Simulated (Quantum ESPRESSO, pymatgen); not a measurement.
**CdO (Monteponite): is the PBE cell converged?**

A determination of CdO (Monteponite) (doi:10.1007/s002690050229, 1999; from the Crystallography Open Database) has the symmetry Fm-3m by its coordinates and, in the standard setting, a = 4.6963 Å, at room temperature. Of 1 other database entry left by a screen for date, conditions and known doubts (one for each paper, copies merged, outliers from papers on other subjects dropped), 1 agrees within 0.3 % on the edges; its volume differs by -0.1 %. The calculations give a static lattice, without the thermal and zero-point expansion that the measured cell holds, so a cell somewhat smaller than measured can be the better one. The base settings aren't converged: a higher cutoff moves the PBE volume by -0.4 %. Before PBE is judged against this, how far do numerical settings move its result?

Program: Quantum ESPRESSO 7.5. Level of theory: plane-wave DFT, scalar-relativistic, without spin-orbit coupling; levels PBE, program as each step says. Results are calculated unless marked as measured.

## (1) The structure

Symmetry: Fm-3m, No. 225, cubic system. The conventional cell has a = 4.696 Å, b = 4.696 Å, c = 4.696 Å, α = 90.00°, β = 90.00°, γ = 90.00°. Cd has 6 O at 2.35 Å nearest. O has 6 Cd at 2.35 Å nearest. Farther neighbours and most contacts between anions are not listed.

## (2) PBE, the base run (Quantum ESPRESSO, GBRV 1.5 ultrasoft)

PBE is the base level; it sets the cell against which the other runs are read. The cutoff is 544 eV.

pw.in

```
&control
  calculation = 'vc-relax'
  pseudo_dir = './'
  outdir = './tmp'
  disk_io = 'none'
  tstress = .true.
  tprnfor = .true.
  forc_conv_thr = 3.89e-04
  etot_conv_thr = 1.0e-4
  nstep = 60
/
&system
  ibrav = 0
  nat = 2
  ntyp = 2
  ecutwfc = 40
  ecutrho = 240
  occupations = 'smearing'
  smearing = 'fd'
  degauss = 0.00367
/
&electrons
  conv_thr = 1.0e-08
  mixing_beta = 0.4
  electron_maxstep = 120
/
&ions
/
&cell
  press_conv_thr = 0.15
/
ATOMIC_SPECIES
  Cd 112.414 cd_pbe_v1.uspp.F.UPF
  O 15.999 o_pbe_v1.2.uspp.F.UPF
CELL_PARAMETERS angstrom
  0.00000000 2.34815000 2.34815000
  2.34815000 0.00000000 2.34815000
  2.34815000 2.34815000 0.00000000
ATOMIC_POSITIONS crystal
  Cd 0.00000000 0.00000000 0.00000000
  O 0.50000000 0.50000000 0.50000000
K_POINTS automatic
  10 10 10 0 0 0
```

The run is started by

```bash
> OMP_NUM_THREADS=1 mpirun -n 4 pw.x -nk 4 -in pw.in > pw.x.log
```

The program printed:

```text
Program PWSCF v.7.5 starts

     This program is part of the open-source Quantum ESPRESSO suite
     for quantum simulation of materials; please cite
         "P. Giannozzi et al., J. Phys.:Condens. Matter 21 395502 (2009);
         "P. Giannozzi et al., J. Phys.:Condens. Matter 29 465901 (2017);
         "P. Giannozzi et al., J. Chem. Phys. 152 154105 (2020);
          URL
     in publications or presentations arising from this work. More details at

     Parallel version (MPI & OpenMP), running on       4 processor cores
     Number of MPI processes:                 4
     Threads/MPI process:                     1

     MPI processes distributed on     1 nodes
     66790 MiB available memory on the printing compute node when the environment starts

     Current dimensions of program PWSCF are:
     Max number of different atomic species (ntypx) = 10
     Max number of k-points (npk) =  40000
     Max angular momentum in pseudopotentials (lmaxx) =  4
     Message from routine setup:
     using ibrav=0 with symmetry is DISCOURAGED, use correct ibrav instead

     K-points division:     npool     =       4
     Subspace diagonalization in iterative solution of the eigenvalue problem:
     a serial algorithm will be used

     G-vector sticks info
     --------------------
     sticks:   dense  smooth     PW     G-vecs:    dense   smooth      PW
     Sum         649     433    151                10969     5961    1139

     Using Slab Decomposition

     bravais-lattice index     =            0
     lattice parameter (alat)  =       6.2754  a.u.
     unit-cell volume          =     174.7447 (a.u.)^3
     number of atoms/cell      =            2
     number of atomic types    =            2
     number of electrons       =        18.00
     number of Kohn-Sham states=           13
     kinetic-energy cutoff     =      40.0000  Ry
     charge density cutoff     =     240.0000  Ry
     scf convergence threshold =      1.0E-08
     mixing beta               =       0.4000
     number of iterations used =            8  plain     mixing
     energy convergence thresh.=      1.0E-04
     force convergence thresh. =      3.9E-04
     press convergence thresh. =      1.5E-01
     Exchange-correlation= SLA  PW   PBE  PBE
                           (   1   4   3   4   0   0   0)
     nstep                     =           60

     celldm(1)=   6.275375  celldm(2)=   0.000000  celldm(3)=   0.000000
     celldm(4)=   0.000000  celldm(5)=   0.000000  celldm(6)=   0.000000

     crystal axes: (cart. coord. in units of alat)
               a(1) = (   0.000000   0.707107   0.707107 )
               a(2) = (   0.707107   0.000000   0.707107 )
               a(3) = (   0.707107   0.707107   0.000000 )

     reciprocal axes: (cart. coord. in units 2 pi/alat)
               b(1) = ( -0.707107  0.707107  0.707107 )
               b(2) = (  0.707107 -0.707107  0.707107 )
               b(3) = (  0.707107  0.707107 -0.707107 )

     PseudoPot. # 1 for Cd read from file:
     ./cd_pbe_v1.uspp.F.UPF
     Pseudo is Ultrasoft + core correction, Zval = 12.0
     Generated by new atomic code, or converted to UPF format
     Using radial grid of  889 points,  6 beta functions with:
                l(1) =   0
                l(2) =   0
                l(3) =   1
                l(4) =   1
                l(5) =   2
                l(6) =   2
     Q(r) pseudized with  6 coefficients,  rinner =    1.000   1.000   1.000
                                                       1.000   1.000

     PseudoPot. # 2 for O  read from file:
     ./o_pbe_v1.2.uspp.F.UPF
     Pseudo is Ultrasoft + core correction, Zval =  6.0
     Generated by new atomic code, or converted to UPF format
     Using radial grid of  737 points,  5 beta functions with:
                l(1) =   0
                l(2) =   0
                l(3) =   1
                l(4) =   1
[...]
Q(r) pseudized with  8 coefficients,  rinner =    0.900   0.900   0.900
                                                       0.900   0.900

     atomic species   valence    mass     pseudopotential
     Cd               12.00   112.41400     Cd( 1.00)
     O                 6.00    15.99900     O ( 1.00)

     48 Sym. Ops., with inversion, found

   Cartesian axes

     site n.     atom                  positions (alat units)
         1        Cd     tau(   1) = (   0.0000000   0.0000000   0.0000000  )
         2        O      tau(   2) = (   0.7071068   0.7071068   0.7071068  )

     number of k points=    47  Fermi-Dirac smearing, width (Ry)=  0.0037
     [... k-point list left out ...]

     Dense  grid:    10969 G-vectors     FFT dimensions: (  32,  32,  32)

     Smooth grid:     5961 G-vectors     FFT dimensions: (  25,  25,  25)

     Estimated max dynamical RAM per process >      22.84 MB

     Estimated total dynamical RAM >      83.31 MB

     Check: negative core charge=   -0.000001

     Initial potential from superposition of free atoms

     starting charge      17.5000, renormalised to      18.0000

     negative rho (up, down):  2.331E-02 0.000E+00
     Starting wfcs are   13 randomized atomic wfcs

     total cpu time spent up to now is        0.6 secs

     per-process dynamical memory:    21.5 Mb

[...]
Exchange-correlation= SLA  PW   PBE  PBE
                           (   1   4   3   4   0   0   0)

     celldm(1)=   6.275375  celldm(2)=   0.000000  celldm(3)=   0.000000
     celldm(4)=   0.000000  celldm(5)=   0.000000  celldm(6)=   0.000000

     crystal axes: (cart. coord. in units of alat)
               a(1) = (  -0.000000   0.718374   0.718374 )
               a(2) = (   0.718374  -0.000000   0.718374 )
               a(3) = (   0.718374   0.718374  -0.000000 )

     reciprocal axes: (cart. coord. in units 2 pi/alat)
               b(1) = ( -0.696017  0.696017  0.696017 )
               b(2) = (  0.696017 -0.696017  0.696017 )
               b(3) = (  0.696017  0.696017 -0.696017 )

     PseudoPot. # 1 for Cd read from file:
     ./cd_pbe_v1.uspp.F.UPF
     Pseudo is Ultrasoft + core correction, Zval = 12.0
     Generated by new atomic code, or converted to UPF format
     Using radial grid of  889 points,  6 beta functions with:
[...]
Q(r) pseudized with  6 coefficients,  rinner =    1.000   1.000   1.000
                                                       1.000   1.000

     PseudoPot. # 2 for O  read from file:
     ./o_pbe_v1.2.uspp.F.UPF
     Pseudo is Ultrasoft + core correction, Zval =  6.0
     Generated by new atomic code, or converted to UPF format
     Using radial grid of  737 points,  5 beta functions with:
                l(1) =   0
                l(2) =   0
                l(3) =   1
                l(4) =   1
                l(5) =   2
     Q(r) pseudized with  8 coefficients,  rinner =    0.900   0.900   0.900
                                                       0.900   0.900

     atomic species   valence    mass     pseudopotential
     Cd               12.00   112.41400     Cd( 1.00)
     O                 6.00    15.99900     O ( 1.00)

     48 Sym. Ops., with inversion, found

   Cartesian axes

     site n.     atom                  positions (alat units)
         1        Cd     tau(   1) = (  -0.0000000   0.0000000   0.0000000  )
         2        O      tau(   2) = (   0.7183736   0.7183736   0.7183736  )

     number of k points=    47  Fermi-Dirac smearing, width (Ry)=  0.0037
     [... k-point list left out ...]

     Dense  grid:    11575 G-vectors     FFT dimensions: (  32,  32,  32)

     Smooth grid:     6231 G-vectors     FFT dimensions: (  25,  25,  25)

     Estimated max dynamical RAM per process >      23.85 MB

     Estimated total dynamical RAM >      86.91 MB

     Check: negative core charge=   -0.000001

     Initial potential from superposition of free atoms

     starting charge      17.5000, renormalised to      18.0000

[...]
Starting wfcs are   13 randomized atomic wfcs

[...]
per-process dynamical memory:    28.5 Mb

     Self-consistent Calculation

[...]
c_bands:  2 eigenvalues not converged
[...]
total energy              =    -147.02456501 Ry
[...]
iteration #  6     ecut=    40.00 Ry     beta= 0.40
     Davidson diagonalization with overlap
     ethr =  3.71E-08,  avg # of iterations =  2.7

[...]
total cpu time spent up to now is        6.1 secs

     total energy              =    -147.02456697 Ry
     estimated scf accuracy    <       0.00000078 Ry

     iteration #  7     ecut=    40.00 Ry     beta= 0.40
     Davidson diagonalization with overlap
     ethr =  4.33E-09,  avg # of iterations =  3.5

[...]
total cpu time spent up to now is        6.2 secs

     total energy              =    -147.02456731 Ry
     estimated scf accuracy    <       0.00000004 Ry

     iteration #  8     ecut=    40.00 Ry     beta= 0.40
     Davidson diagonalization with overlap
     ethr =  2.09E-10,  avg # of iterations =  3.2

     negative rho (up, down):  2.332E-02 0.000E+00

     total cpu time spent up to now is        6.4 secs

     total energy              =    -147.02456736 Ry
     estimated scf accuracy    <          9.7E-09 Ry

     iteration #  9     ecut=    40.00 Ry     beta= 0.40
     Davidson diagonalization with overlap
     ethr =  5.37E-11,  avg # of iterations =  2.2

     negative rho (up, down):  2.332E-02 0.000E+00

     total cpu time spent up to now is        6.5 secs

     total energy              =    -147.02456737 Ry
     estimated scf accuracy    <          1.4E-09 Ry

     iteration # 10     ecut=    40.00 Ry     beta= 0.40
     Davidson diagonalization with overlap
     ethr =  7.71E-12,  avg # of iterations =  3.2

     negative rho (up, down):  2.332E-02 0.000E+00

     total cpu time spent up to now is        6.7 secs

     End of self-consistent calculation
     [... eigenvalues left out ...]
     the Fermi energy is     9.6192 ev

!    total energy              =    -147.02456737 Ry
     estimated scf accuracy    <          1.6E-11 Ry
     smearing contrib. (-TS)   =      -0.00004054 Ry
     internal energy E=F+TS    =    -147.02452683 Ry

     The total energy is F=E-TS. E is the sum of the following terms:
     one-electron contribution =     -17.74898046 Ry
     hartree contribution      =      26.39488372 Ry
     xc contribution           =     -46.73268359 Ry
     ewald contribution        =    -108.93774650 Ry

     convergence has been achieved in  10 iterations

     negative rho (up, down):  2.332E-02 0.000E+00

     Forces acting on atoms (cartesian axes, Ry/au):

     atom    1 type  1   force =     0.00000000    0.00000000    0.00000000
     atom    2 type  2   force =    -0.00000000   -0.00000000   -0.00000000

     Total force =     0.000000     Total SCF correction =     0.000000

     Computing stress (Cartesian axis) and pressure

     negative rho (up, down):  2.332E-02 0.000E+00
          total   stress  (Ry/bohr**3)                   (kbar)     P=        3.25
   0.00002207  -0.00000000   0.00000000            3.25       -0.00        0.00
  -0.00000000   0.00002207  -0.00000000           -0.00        3.25       -0.00
   0.00000000   0.00000000   0.00002207            0.00        0.00        3.25

     Message from routine punch:
     Nothing written, as per user request (disk_io='none')

     [... timings left out ...]
=------------------------------------------------------------------------------=
   JOB DONE.
=------------------------------------------------------------------------------=
```

It took 7.3 s on 4 MPI ranks of Arm Neoverse V2, shared host; peak memory 0.29 GiB.

Step by step:

| step | energy less that of the first step (eV) | largest force (eV/Å) | volume (Å³) |
| --- | --- | --- | --- |
| 1 | 0.0000 | 0.0000 | 25.89 |
| 2 | -0.0254 | 0.0000 | 26.84 |
| 3 | -0.0270 | 0.0000 | 27.12 |
| 4 | -0.0270 | 0.0000 | 27.15 |
| 5 | -0.0314 | 0.0000 | 27.15 |

| conventional cell, symmetrised | before | after | change |
| --- | --- | --- | --- |
| a (Å) | 4.696 | 4.771 | +1.6 % |
| b (Å) | 4.696 | 4.771 | +1.6 % |
| c (Å) | 4.696 | 4.771 | +1.6 % |
| volume (Å³/atom) | 12.95 | 13.58 | +4.9 % |

Final coordinates:

```
CELL_PARAMETERS angstrom
0.00000 2.38556 2.38556
2.38556 0.00000 2.38556
2.38556 2.38556 0.00000
ATOMIC_POSITIONS crystal
Cd 0.00000 0.00000 0.00000
O 0.50000 0.50000 0.50000
```

Quantum ESPRESSO ends a cell relaxation with one calculation on a basis chosen anew, whose energy isn't comparable with those of the walk. The program keeps the symmetry of the start, so no distortion to lower symmetry was tested.

Conventional cell: a = 4.7711 Å (+1.59 %); volume 13.576 Å³ an atom.

The last calculation, on a fresh basis, leaves +0.33 GPa. That residue limits the comparison, and a cutoff test may show a larger error.

PBE: volume error +4.9 %.

## (3) PBE, cutoff 735 eV

This run takes the base input with another plane-wave cutoff, for wavefunctions and density alike. Stress converges more slowly with the basis than energy does, so cells feel a low cutoff first.

pw.in: that of step 2 with these lines changed.

```diff
@@ -15,4 +15,4 @@
   ntyp = 2
-  ecutwfc = 40
-  ecutrho = 240
+  ecutwfc = 54
+  ecutrho = 324
   occupations = 'smearing'
```

The program printed:

```text
[banner, memory and clock lines left out]
Program PWSCF v.7.5 starts

          URL

     Message from routine setup:
     using ibrav=0 with symmetry is DISCOURAGED, use correct ibrav instead

     G-vector sticks info

     bravais-lattice index     =            0
     lattice parameter (alat)  =       6.2754  a.u.
     unit-cell volume          =     174.7447 (a.u.)^3
     number of atoms/cell      =            2
[...]
Computing stress (Cartesian axis) and pressure

     negative rho (up, down):  2.099E-02 0.000E+00
          total   stress  (Ry/bohr**3)                   (kbar)     P=       -1.45
[...]
-0.00000000  -0.00000988  -0.00000000           -0.00       -1.45       -0.00
  -0.00000000  -0.00000000  -0.00000988           -0.00       -0.00       -1.45

     Message from routine punch:
     Nothing written, as per user request (disk_io='none')

     [... timings left out ...]
[key lines of the parts left out:]
!    total energy              =    -147.02741222 Ry
the Fermi energy is     9.6885 ev
convergence has been achieved in  10 iterations
```

Elapsed: 13 s, on 4 MPI ranks; peak memory 0.33 GiB.

Conventional cell: a = 4.7644 Å (+1.45 %); volume 13.519 Å³ an atom.

PBE, cutoff 735 eV: volume error +4.4 %, against +4.9 % for PBE; the edges move by 0.14 % at most.

## (4) PBE, k-mesh 8×8×8

This run takes the base input with another k-mesh, to see whether the cell has converged in Brillouin-zone sampling.

pw.in: that of step 3 with these lines changed.

```diff
@@ -15,4 +15,4 @@
   ntyp = 2
-  ecutwfc = 54
-  ecutrho = 324
+  ecutwfc = 40
+  ecutrho = 240
   occupations = 'smearing'
@@ -42,2 +42,2 @@
 K_POINTS automatic
-  10 10 10 0 0 0
+  8 8 8 0 0 0
```

The program printed:

```text
[banner, memory and clock lines left out]
Program PWSCF v.7.5 starts

          URL

     Message from routine setup:
     using ibrav=0 with symmetry is DISCOURAGED, use correct ibrav instead

     G-vector sticks info

     bravais-lattice index     =            0
     lattice parameter (alat)  =       6.2754  a.u.
     unit-cell volume          =     174.7447 (a.u.)^3
     number of atoms/cell      =            2
[...]
Computing stress (Cartesian axis) and pressure

     negative rho (up, down):  2.332E-02 0.000E+00
          total   stress  (Ry/bohr**3)                   (kbar)     P=        3.23
[...]
0.00000000   0.00002193   0.00000000            0.00        3.23        0.00
   0.00000000   0.00000000   0.00002193            0.00        0.00        3.23

     Message from routine punch:
     Nothing written, as per user request (disk_io='none')

     [... timings left out ...]
[key lines of the parts left out:]
!    total energy              =    -147.02462096 Ry
the Fermi energy is     9.5958 ev
convergence has been achieved in  10 iterations
```

It took 5.8 s on 4 MPI ranks; peak memory 0.28 GiB.

Conventional cell: a = 4.7712 Å (+1.59 %); volume 13.577 Å³ an atom.

The last calculation, on a fresh basis, leaves +0.32 GPa. That residue limits the comparison, and a cutoff test may show a larger error.

PBE, k-mesh 8×8×8: volume error +4.9 %, against +4.9 % for PBE; the edges move by 0.00 % at most.

## (5) PBE, cutoff 408 eV

This run takes the base input with another plane-wave cutoff, for wavefunctions and density alike. Stress converges more slowly with the basis than energy does, so cells feel a low cutoff first.

pw.in: that of step 4 with these lines changed.

```diff
@@ -15,4 +15,4 @@
   ntyp = 2
-  ecutwfc = 40
-  ecutrho = 240
+  ecutwfc = 30
+  ecutrho = 180
   occupations = 'smearing'
@@ -42,2 +42,2 @@
 K_POINTS automatic
-  8 8 8 0 0 0
+  10 10 10 0 0 0
```

The program printed:

```text
[banner, memory and clock lines left out]
Program PWSCF v.7.5 starts

          URL

     Message from routine setup:
     using ibrav=0 with symmetry is DISCOURAGED, use correct ibrav instead

     G-vector sticks info

     bravais-lattice index     =            0
     lattice parameter (alat)  =       6.2754  a.u.
     unit-cell volume          =     174.7447 (a.u.)^3
     number of atoms/cell      =            2
[...]
Computing stress (Cartesian axis) and pressure

     negative rho (up, down):  2.500E-02 0.000E+00
          total   stress  (Ry/bohr**3)                   (kbar)     P=        2.57
[...]
-0.00000000   0.00001749   0.00000000           -0.00        2.57        0.00
  -0.00000000   0.00000000   0.00001749           -0.00        0.00        2.57

     Message from routine punch:
     Nothing written, as per user request (disk_io='none')

     [... timings left out ...]
[key lines of the parts left out:]
!    total energy              =    -147.00976675 Ry
the Fermi energy is    10.2709 ev
convergence has been achieved in  10 iterations
```

Run time: 5.6 s. Hardware: 4 MPI ranks; peak memory 0.26 GiB.

Conventional cell: a = 4.7110 Å (+0.31 %); volume 13.069 Å³ an atom.

The last calculation, on a fresh basis, leaves +0.26 GPa. That residue limits the comparison, and a cutoff test may show a larger error.

PBE, cutoff 408 eV: volume error +0.9 %, against +4.9 % for PBE; the edges move by 1.26 % at most.

(Part 1 of 2 ends here.)

[Logs are printed without paths, hosts, clocks, repeated set-up lines and the standing remarks that a program may print on its own settings, such as how far it seeks lower states.]

[Hosts, paths, dates, database ids (printed as entryN), source tags and the programs' standing remarks are cut or masked in the printed files.]

[Quantum ESPRESSO's closing line is left out.]
